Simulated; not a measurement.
# TePb (Fm-3m): zone-centre modes under pressure, part 2 of 3

Aim: how do the optical modes of TePb (Fm-3m) move with volume?

DFT LDA, scalar-relativistic, plane waves, PAW; PAW set soft_1.

So far. Step 4 (Tight relaxation): The forces vanish by symmetry and the pressure is 0.000 GPa, within the tolerances set. The cell now holds 32.47 Å³/atom.

In doubt: the program warns that the response may not be converged on this k-mesh (step 5), which bears on the force constants and all frequencies.

## Step 5: Zone-centre response at rest

The modes at rest are the reference of the series, and the response to a field gives the dielectric tensor and the Born charges.

File input.yaml:

```yaml
crystal:
  lattice:
    - [0.0, 3.1901259365, 3.1901259365]
    - [3.1901259365, 0.0, 3.1901259365]
    - [3.1901259365, 3.1901259365, 0.0]
  atoms:
    - { symbol: Te, position: [0.5, 0.5, 0.5] }
    - { symbol: Pb, position: [0.0, 0.0, 0.0] }
kpoints:
  mp_grid: { grid: [20, 20, 20] }
hamiltonian:
  xc: lda
  pseudopotentials: { kind: paw, paw: { folder: soft_1 }, xc_functional: pbe }
scf:
  occupations: { method: fixed }
output:
  eigenvalues: true
phonons:
  method: dfpt
  dielectric: true
  rigid_motions: translations
  raman: true
```

Command:

```bash
$ dft run input.yaml --threads 4 --pin off --max-ram 10240MiB --backend cpu --events-out ev --progress --plain --runs-dir out
```

Numbers of over 12 decimals in the logs are rounded to 6 here.

The log of the run:

```text
[...]
Crystal: 2 atoms, lattice volume = 64.931 Å³
Basis set: ecut = 420 eV, 1243 PW (Γ), exchange–correlation on 64×64×64 points (8 copies of the dense FFT grid, shifted against one another)
Bands: 19, of which v1, the nominal top of the filled ones, is band 15 counted from 1 (14 counted from 0)
Symmetry: 48 space group operations
k-points: 641 of 8000 (irreducible under 8 space group operations, time reversal used)
[...]
SCF iter   1: F=—  HF=-18432.522902 eV  |F-HF|=—  |Δ(HF+E_count)|=         —  Δρ=2.55e-2  dr2=1.14e0  ethr=3.10e-3  ⟨swp⟩=5.0  Hψ=55041  notcnv=0  defer=1178
[...]
SCF iter   9: F=-18432.131796 eV  HF=-18432.131796 eV  |F-HF|=0.00e0  |Δ(HF+E_count)|=  6.55e-11  Δρ=7.80e-8  dr2=3.10e-12  ethr=1.00e-12  ⟨swp⟩=11.2  Hψ=89648  notcnv=0
SCF 1 converged in 9 iterations: F = -18432.131796 eV  dr2 = 3.10e-12
[...]
NSCF: frozen V_eff on 1 k-points
DFPT response loops at Γ: preconditioner auto → none (the input reference at scf.mixing.eps_inf says where Resta's filter doesn't serve); β = 0.50; Broyden in place of MSR1
── the response to a field inside a basis, on 20×20×20 k-points: an SCF that follows is theirs, and a resumed run solves both again ──
Bands: 16, of which v1, the nominal top of the filled ones, is band 15 counted from 1 (14 counted from 0)
k-points: 770
[...]
Eigensolver: Dense (770 Hₖ)
SCF iter   1: F=—  HF=-18432.122581 eV  |F-HF|=—  |Δ(HF+E_count)|=         —  Δρ=1.26e-4  dr2=2.17e-6  ethr=1.00e-1
[...]
SCF iter   5: F=-18432.122582 eV  HF=-18432.122582 eV  |F-HF|=2.55e-11  |Δ(HF+E_count)|=   1.06e-9  Δρ=4.42e-7  dr2=9.39e-11  ethr=1.29e-11
SCF 1 converged in 5 iterations: F = -18432.122582 eV  dr2 = 9.39e-11
[...]
WARN: field response: ε∞ stands inside a basis, on 20×20×20 points; the force constants stand on the 20×20×20 k-mesh, whose period is 13.26 times the interband length at k = (0.0000, 0.0000, -0.5000), direct gap 0.576 eV, under 14: take them and everything formed from them as unconverged, and compare with a denser kpoints.mp_grid
SCF converged after 9 iterations
Free energy (F): -18432.131796 eV
[...]
Internal energy: -18432.131796 eV  (E = F + TS)
E sigma→0 (E₀):  -18432.131796 eV
Fermi energy:    9.052294 eV
[...]
--- Band table (eV; the first three rows and the last of 641) ---
  k-point 0: bands = [... 11 lower, 3.4107, 7.5833, 7.5833, 7.5833, 13.1015, 13.1015, 13.1015, 14.8275]
  k-point 1: bands = [... 11 lower, 3.3273, 7.5901, 7.5901, 7.6334, 12.9364, 12.9842, 12.9842, 14.7549]
  k-point 2: bands = [... 11 lower, 3.0937, 7.6107, 7.6107, 7.7680, 12.5377, 12.6814, 12.6814, 14.6427]
  k-point 640: bands = [... 11 lower, 0.8369, 5.0067, 5.0067, 8.6620, 10.6186, 14.2567, 14.2567, 15.9553]
--- Phonons (Γ-DFPT): 2 representative perturbations + reference, on 641 of 8000 k-points (Σ response iterations 6) ---
  k mesh reduced under 8 symmetry operations, with k and −k counted as one. Each operation leaves every solved perturbation unchanged. A smaller set is not considered because the run solves the response to a homogeneous field
  ASR residual: 9.309e-5 → 0.000e0 eV/Å²; symmetrization residual: 6.370e-6 eV/Å²
  ASR residual per site (eV/Å²): 2.21e-5 9.31e-5
  Γ frequencies (cm⁻¹): 0.00 0.00 0.00 47.46 47.46 47.46
  ε∞ (high-frequency dielectric tensor):
       32.780315    -0.000000    -0.000000
       -0.000000    32.780315     0.000000
       -0.000000     0.000000    32.780315
  ε⁰ (static dielectric tensor: ions relaxed, cell fixed):
      189.121876    -0.000000    -0.000000
       -0.000000   189.121876    -0.000000
       -0.000000    -0.000000   189.121876
  ε⁰ − ε∞ (ionic part):
      156.341561    -0.000000    -0.000000
       -0.000000   156.341561    -0.000000
       -0.000000    -0.000000   156.341561
  softest optical mode at Γ: 47.46 cm⁻¹; the repairs (sum rule, projections) moved no ω² at Γ by more than (0.45 cm⁻¹)²
  Born effective charges Z* (e; rows j = field, columns β = displacement):
    site 0:
        -6.05772   -0.00000    0.00000
         0.00000   -6.05772   -0.00000
        -0.00000    0.00000   -6.05772
    site 1:
         6.05772    0.00000   -0.00000
        -0.00000    6.05772    0.00000
         0.00000   -0.00000    6.05772
  Z* charge neutrality: 4.577e-3 e pre-enforcement
  solved inside a basis spanned on kpoints, on 20×20×20 k-points transformed towards the longest dipole: ε∞ is read to err by 1.2e-1, Z* by 2.7e-2 e (field_mesh: kpoints solves on kpoints); Z* is corrected for what the basis lacks
  Raman tensors (in the event stream and the table raman_tensors.tsv): an entry may err by 6.8e-2 Å², one of the second-order susceptibility by 3.9e-17 pm/V (basis, points and sum rule); their sum over the sites missed zero by 1.536e-19 Å² ahead of its enforcement
  optical modes at Γ without the LO–TO term, one row a degenerate level:
      ω (cm⁻¹)  modes    IR ((D/Å)²/amu)  static Raman (Å⁴/amu)  depolarisation
         47.46      3            32.1623                 0.0000               —
  optical modes at Γ + LO–TO along q̂ = [1.0000, 0.0000, 0.0000]:
      ω (cm⁻¹)  modes    IR ((D/Å)²/amu)  static Raman (Å⁴/amu)  depolarisation
         47.46      2            21.4415                 0.0000               —
        114.00      1            10.7208                 0.0000               —
  optical modes at Γ + LO–TO along q̂ = [0.0000, 1.0000, 0.0000]:
      ω (cm⁻¹)  modes    IR ((D/Å)²/amu)  static Raman (Å⁴/amu)  depolarisation
         47.46      2            21.4415                 0.0000               —
        114.00      1            10.7208                 0.0000               —
  optical modes at Γ + LO–TO along q̂ = [0.0000, 0.0000, 1.0000]:
      ω (cm⁻¹)  modes    IR ((D/Å)²/amu)  static Raman (Å⁴/amu)  depolarisation
         47.46      2            21.4415                 0.0000               —
        114.00      1            10.7208                 0.0000               —
```

Wall time 19 min (4 threads of Arm Neoverse V1, shared host); peak memory 5.2 GiB.

Numbers from this step:

| Property | Result |
| --- | --- |
| sum-rule residual before enforcement | 9.31e-5 eV/Å² |
| miss of the charge sum rule | 0.004577 e |
| estimated error of the dielectric tensor | 0.1161 |
| estimated error of the Born charges | 0.02664 e |
| point group | m-3m |
| highest optical mode at the zone centre (no LO-TO term) | 47.46 cm⁻¹ |
| lowest optical zone-centre mode | 47.46 cm⁻¹ |
| mean high-frequency dielectric constant | 32.78 |
| largest Born charge (third of the trace) | -6.058 e |
| mean static dielectric constant | 189.1 |
| top of the zone-centre spectrum with the field | 114 cm⁻¹ |

Without the LO-TO term. Patterns of degenerate modes are one choice out of their space. Modes at Γ, with each element's share of the kinetic energy:

| mode | frequency (cm⁻¹) | symmetry | Te % | Pb % |
| --- | --- | --- | --- | --- |
| 1 | 0.0 | acoustic | 38 | 62 |
| 2 | 0.0 | acoustic | 38 | 62 |
| 3 | 0.0 | acoustic | 38 | 62 |
| 4 | 47.5 | T1u | 62 | 38 |
| 5 | 47.5 | T1u | 62 | 38 |
| 6 | 47.5 | T1u | 62 | 38 |

Displacements in mode 5 (47.5 cm⁻¹), the largest set to 1:
```
Te1  0.00  0.00  1.00
Pb2  0.00  0.00 -0.62
```

Optical modes at the zone centre, without and with the macroscopic field of the longitudinal modes; each column is sorted by frequency, so a row need not hold one and the same mode. Modes with and without the field, by row:

```csv
rank among optical modes,no field (cm⁻¹),"q along (1, 0, 0) (cm⁻¹)"
1,47.5,47.5
2,47.5,47.5
3,47.5,114
```

Born charge (rows field, columns displacement) (e), principal values of the symmetric part by kind of site:

| atom | atoms with these values | low | middle | high | mean |
| --- | --- | --- | --- | --- | --- |
| Te1 | 1 | -6.06 | -6.06 | -6.06 | -6.06 |
| Pb2 | 1 | 6.06 | 6.06 | 6.06 | 6.06 |

In full for Pb2:

```
6.06 0.00 0.00
0.00 6.06 0.00
0.00 0.00 6.06
```

High-frequency dielectric tensor:

```
32.78  0.00  0.00
 0.00 32.78  0.00
 0.00  0.00 32.78
```

Static dielectric tensor (ions relaxed, fixed cell):

```
189.1   0.0   0.0
  0.0 189.1   0.0
  0.0   0.0 189.1
```

Transverse modes. Infrared lines, with heights relative to the strongest:

```csv
position (cm⁻¹),label,relative intensity
48,T1u,100
```

Before it was imposed, the acoustic sum rule was missed by 9.3e-5 eV/Å² and the charge sum rule by 0.0046 e. Small misses are needed for a sound result but don't prove that mesh and cutoff are converged. The lowest optical mode is real, 47.5 cm⁻¹.

The log warns of the k mesh: “the force constants stand on the 20×20×20 k-mesh, whose period is 13.26 times the interband length at k = (0.0000, 0.0000, -0.5000), direct gap 0.576 eV, under 14: take them and everything formed from them as unconverged”. So the frequencies of this run count as unconverged too.

## Step 6: Ground state of a member: 1.06 times the volume at rest

The cell is set to 1.06 times the volume at rest; symmetry leaves nothing else free, so this is a single point.

input.yaml, the sections that differ from step 5:

```yaml
crystal:
  lattice:
    - [0.0, 3.25269331, 3.25269331]
    - [3.25269331, 0.0, 3.25269331]
    - [3.25269331, 3.25269331, 0.0]
  atoms:
    - { symbol: Te, position: [0.5, 0.5, 0.5] }
    - { symbol: Pb, position: [0.0, 0.0, 0.0] }
scf:
  occupations: { method: gaussian, width: 0.02 }
output:
  forces: true
  stress: true
  eigenvalues: true
# kpoints, hamiltonian: as in step 5
# phonons: removed
```

The log of the run:

```text
[...]
Crystal: 2 atoms, lattice volume = 68.827 Å³
Basis set: ecut = 420 eV, 1363 PW (Γ)
Bands: 19, of which v1, the nominal top of the filled ones, is band 15 counted from 1 (14 counted from 0)
Symmetry: 48 space group operations
[...]
k-points: 256 of 8000
[...]
SCF iter   1: F=—  HF=-18432.541897 eV  |F-HF|=—  |Δ(HF+E_count)|=         —  Δρ=2.58e-2  dr2=1.32e0  ethr=3.10e-3  ⟨swp⟩=7.9  Hψ=28283  notcnv=0
[...]
SCF iter   7: F=-18432.099883 eV  HF=-18432.099883 eV  |F-HF|=5.43e-9  |Δ(HF+E_count)|=   3.98e-8  Δρ=3.45e-6  dr2=8.73e-9  ethr=2.25e-10  ⟨swp⟩=3.0  Hψ=17809  notcnv=0
SCF 1 converged in 7 iterations: F = -18432.099883 eV  dr2 = 8.73e-9
[...]
SCF converged after 7 iterations
Free energy (F): -18432.099883 eV
[...]
Internal energy: -18432.099883 eV  (E = F + TS)
E sigma→0 (E₀):  -18432.099883 eV
Fermi energy:    8.444997 eV
[...]
--- Stress (GPa, compression-positive) ---
       -2.487835       0.000000       0.000000
       -0.000000      -2.487835      -0.000000
        0.000000       0.000000      -2.487835
  P = ⅓ Tr σ = -2.4878 GPa (-24.878 kbar)
--- Band table (eV; the first three rows and the last of 256) ---
  k-point 0: bands = [... 11 lower, 2.3222, 6.8651, 6.8651, 6.8651, 12.0932, 12.0932, 12.0932, 14.0113]
  k-point 1: bands = [... 11 lower, 2.2552, 6.8714, 6.8714, 6.9022, 11.9389, 11.9876, 11.9876, 13.9472]
  k-point 2: bands = [... 11 lower, 2.0647, 6.8905, 6.8905, 7.0039, 11.5628, 11.7117, 11.7117, 13.8428]
  k-point 255: bands = [... 11 lower, 0.1097, 4.4777, 4.4777, 7.8083, 9.7342, 13.3012, 13.3012, 14.8711]
```

Wall time 5.9 s (4 threads); peak memory 0.53 GiB; 23 s of CPU time.

Numbers from this step:

- pressure: -2.488 GPa
- gap on the k-mesh: 0.6949 eV
- volume per atom: 34.41 Å³

The forces vanish by symmetry, at a pressure of -2.49 GPa.

## Step 7: Zone-centre modes of the member: 1.06 times the volume at rest

The zone-centre modes follow for 1.06 times the volume at rest, with the response to a field.

Edit input.yaml of step 6 so:

```diff
@@ -14,6 +14,8 @@
 scf:
-  occupations: { method: gaussian, width: 0.02 }
+  occupations: { method: fixed }
 output:
-  forces: true
-  stress: true
   eigenvalues: true
+phonons:
+  method: dfpt
+  dielectric: true
+  rigid_motions: translations
```

The log of the run:

```text
[...]
Crystal: 2 atoms, lattice volume = 68.827 Å³
Basis set: ecut = 420 eV, 1363 PW (Γ), exchange–correlation on 64×64×64 points (8 copies of the dense FFT grid, shifted against one another)
Bands: 19, of which v1, the nominal top of the filled ones, is band 15 counted from 1 (14 counted from 0)
Symmetry: 48 space group operations
k-points: 641 of 8000 (irreducible under 8 space group operations, time reversal used)
[...]
SCF iter   1: F=—  HF=-18432.542615 eV  |F-HF|=—  |Δ(HF+E_count)|=         —  Δρ=2.59e-2  dr2=1.32e0  ethr=3.10e-3  ⟨swp⟩=5.0  Hψ=54110  notcnv=0  defer=1162
[...]
SCF iter   8: F=-18432.099884 eV  HF=-18432.099884 eV  |F-HF|=2.18e-11  |Δ(HF+E_count)|=   2.46e-9  Δρ=1.79e-7  dr2=1.57e-11  ethr=1.00e-12  ⟨swp⟩=10.2  Hψ=101192  notcnv=0
SCF 1 converged in 8 iterations: F = -18432.099884 eV  dr2 = 1.57e-11
[...]
Bands: 16, of which v1, the nominal top of the filled ones, is band 15 counted from 1 (14 counted from 0)
k-points: 770 of 8000 (irreducible under 12 space group operations)
[...]
Eigensolver: Dense (770 Hₖ)
SCF iter   1: F=—  HF=-18432.090399 eV  |F-HF|=—  |Δ(HF+E_count)|=         —  Δρ=1.15e-4  dr2=2.07e-6  ethr=1.00e-1
[...]
SCF iter   3: F=-18432.090400 eV  HF=-18432.090400 eV  |F-HF|=4.29e-8  |Δ(HF+E_count)|=   2.44e-7  Δρ=1.02e-5  dr2=7.05e-8  ethr=1.52e-9
SCF 1 converged in 3 iterations: F = -18432.090400 eV  dr2 = 7.05e-8
[...]
SCF converged after 8 iterations
Free energy (F): -18432.099884 eV
[...]
Internal energy: -18432.099884 eV  (E = F + TS)
E sigma→0 (E₀):  -18432.099884 eV
Fermi energy:    8.097552 eV
[...]
--- Band table (eV; the first three rows and the last of 641) ---
  k-point 0: bands = [... 11 lower, 2.3223, 6.8650, 6.8650, 6.8650, 12.0933, 12.0933, 12.0933, 14.0113]
  k-point 1: bands = [... 11 lower, 2.2552, 6.8713, 6.8713, 6.9022, 11.9389, 11.9876, 11.9876, 13.9472]
  k-point 2: bands = [... 11 lower, 2.0647, 6.8905, 6.8905, 7.0039, 11.5628, 11.7117, 11.7117, 13.8428]
  k-point 640: bands = [... 11 lower, 0.1097, 4.4777, 4.4777, 7.8083, 9.7342, 13.3011, 13.3011, 14.8711]
[...]
ASR residual: 2.424e-4 → 0.000e0 eV/Å²; symmetrization residual: 1.709e-6 eV/Å²
  ASR residual per site (eV/Å²): 2.42e-4 1.88e-4
  Γ frequencies (cm⁻¹): 0.00 0.00 0.00 13.37 13.37 13.37
  ε∞ (high-frequency dielectric tensor):
       29.656952     0.000000     0.000000
        0.000000    29.656952    -0.000000
        0.000000    -0.000000    29.656952
  ε⁰ (static dielectric tensor: ions relaxed, cell fixed):
     1811.035190     0.000000     0.000000
        0.000000  1811.035190     0.000000
        0.000000     0.000000  1811.035190
  ε⁰ − ε∞ (ionic part):
     1781.378238     0.000000     0.000000
        0.000000  1781.378238     0.000000
        0.000000     0.000000  1781.378238
[...]
Born effective charges Z* (e; rows j = field, columns β = displacement):
    site 0:
        -5.93075   -0.00000   -0.00000
         0.00000   -5.93075   -0.00000
         0.00000    0.00000   -5.93075
    site 1:
         5.93075    0.00000    0.00000
        -0.00000    5.93075    0.00000
        -0.00000   -0.00000    5.93075
  Z* charge neutrality: 5.223e-3 e pre-enforcement
  solved inside a basis spanned on kpoints, on 20×20×20 k-points, its susceptibility summed on 24×24×24: ε∞ is read to err by 1.1e-1, Z* by 2.5e-2 e (field_mesh: kpoints solves on kpoints); Z* is corrected for what the basis lacks
  optical modes at Γ without the LO–TO term, one row a degenerate level:
      ω (cm⁻¹)  modes    IR ((D/Å)²/amu)
         13.37      3            30.8281
  optical modes at Γ + LO–TO along q̂ = [1.0000, 0.0000, 0.0000]:
      ω (cm⁻¹)  modes    IR ((D/Å)²/amu)
         13.37      2            20.5521
        104.48      1            10.2760
  optical modes at Γ + LO–TO along q̂ = [0.0000, 1.0000, 0.0000]:
      ω (cm⁻¹)  modes    IR ((D/Å)²/amu)
         13.37      2            20.5521
        104.48      1            10.2760
  optical modes at Γ + LO–TO along q̂ = [0.0000, 0.0000, 1.0000]:
      ω (cm⁻¹)  modes    IR ((D/Å)²/amu)
         13.37      2            20.5521
        104.48      1            10.2760
```

Wall time 3.8 min (4 threads); peak memory 3.2 GiB; 15 min of CPU time.

This step gave:

```
sum-rule residual before enforcement                    : 2.42e-4 eV/Å²
miss of the charge sum rule                             : 0.005223 e
estimated error of the dielectric tensor                : 0.1079
estimated error of the Born charges                     : 0.02459 e
highest optical mode at the zone centre (no LO-TO term) : 13.37 cm⁻¹
lowest optical zone-centre mode                         : 13.37 cm⁻¹
mean high-frequency dielectric constant                 : 29.66
largest Born charge (third of the trace)                : -5.931 e
mean static dielectric constant                         : 1811
top of the zone-centre spectrum with the field          : 104.5 cm⁻¹
```

Without the LO-TO term. Patterns of degenerate modes are one choice out of their space. Modes at Γ, with each element's share of the kinetic energy:

```csv
mode,frequency (cm⁻¹),symmetry,Te %,Pb %
1,0.0,acoustic,38,62
2,0.0,acoustic,38,62
3,0.0,acoustic,38,62
4,13.4,T1u,62,38
5,13.4,T1u,62,38
6,13.4,T1u,62,38
```

Transverse modes. Infrared lines, with heights relative to the strongest:

| position (cm⁻¹) | label | relative intensity |
| --- | --- | --- |
| 13 | T1u | 100 |

The optical mode without the LO-TO term lies at 13.4 cm⁻¹.

Between step 5 and this run (volume ratio 1.06) the value for the mean static dielectric tensor (ions relaxed, fixed cell) moves from 189 to 1811 (+858 %).

[end of part 2 of 3]

[Logs are printed without paths, hosts, clocks, repeated set-up lines and the standing remarks that a program may print on its own settings, such as how far it seeks lower states.]

[Hosts, paths, dates, database ids (printed as entryN), source tags and the programs' standing remarks are cut or masked in the printed files.]
